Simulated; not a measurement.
## Sr (Im-3m, 1 atom in the cell): heat capacity C_V against temperature, fitted and tested on a withheld row

This is not the structure that Sr takes at ambient pressure and room temperature (fcc); it is a model or a phase of other conditions.

The database entry behind the starting cell lists a temperature of 901 K, so it need not match the best structure at ambient conditions.

System: Sr (Im-3m, 1 atom in the cell), 1 Sr in the cell. Cell as run: a = 4.040, b = 4.040, c = 4.040 Å, angles 109.5, 109.5, 109.5°, 1 atoms. From the study “Sr (Im-3m, 1 atom in the cell): phonons and vibrational spectra”.

Method: DFT PBEsol, scalar-relativistic, plane waves, PAW; PAW set soft_1. Settings shared by all rows: cutoff 420 eV, 12×12×12 k-mesh, 4×4×4 q-mesh, Methfessel-Paxton occupations, smearing width 0.2 eV, PAW set soft 1. These are harmonic frequencies at zero temperature: anharmonic shifts, linewidths and thermal expansion are left out.

Harmonic thermodynamic functions per atom, from the density of states. Interpolated from a 4×4×4 q mesh.

Results; the value marked ? is withheld:

| temperature (K) | heat capacity C_V (J/mol-atom/K) |
| --- | --- |
| 0 | 0.00 |
| 50 | 17.48 |
| 100 | 22.66 |
| 200 | 24.34 |
| 300 | ? |
| 400 | 24.79 |
| 500 | 24.84 |
| 600 | 24.87 |
| 700 | 24.89 |
| 800 | 24.90 |
| 900 | 24.91 |
| 1000 | 24.92 |

Fit the rows given and predict the heat capacity C_V at temperature = 300 K.

**Law.** At high temperature the harmonic heat capacity approaches 3R as C_V = 3R (1 − Θ²/20T² + b/T⁴), a parabola in 1/T², with Θ the second-moment Debye temperature. Only rows above 0.85 × 3R are used. In symbols, C_V = c0 + c1 w + c2 w², w = 10⁴/T², with heat capacity C_V in J/mol-atom/K.

**Fit.** Least squares on 9 rows gives c0 = 24.9399, c1 = -2.4403 and c2 = 0.16042.

| temperature (K) | w | computed | fit | computed − fit |
| --- | --- | --- | --- | --- |
| 100 | 1 | 22.66 | 22.660 | 0.000 |
| 200 | 0.25 | 24.34 | 24.340 | 0.000 |
| 400 | 0.0625 | 24.79 | 24.788 | 0.002 |
| 500 | 0.04 | 24.84 | 24.843 | -0.003 |
| 600 | 0.027778 | 24.87 | 24.872 | -0.002 |
| 700 | 0.020408 | 24.89 | 24.890 | 0.000 |
| 800 | 0.015625 | 24.90 | 24.902 | -0.002 |
| 900 | 0.012346 | 24.91 | 24.910 | 0.000 |
| 1000 | 0.01 | 24.92 | 24.916 | 0.004 |

The intercept, 24.94, stands against 3R = 24.94 J/(mol K). From the linear term, Θ = √(−20 × 10⁴ c1 / c0) = 140 K.

**Prediction.** At temperature = 300 K, w = 0.11111, so the law predicts 24.671 J/mol-atom/K. The computed value is 24.67 J/mol-atom/K, within one unit of its last digit of the prediction. The row lies between fitted rows, so this is an interpolation. The miss is of the size of the rounding of the printed values.

The run (DFPT phonons, PBEsol, Sr, 1 atom, k-mesh 12×12×12, cutoff 420 eV, q-mesh 4×4×4) took 64 s on 4 threads of Arm Neoverse V2, shared host.

[Hosts, paths, dates, database ids (printed as entryN), source tags and the programs' standing remarks are cut or masked in the printed files.]
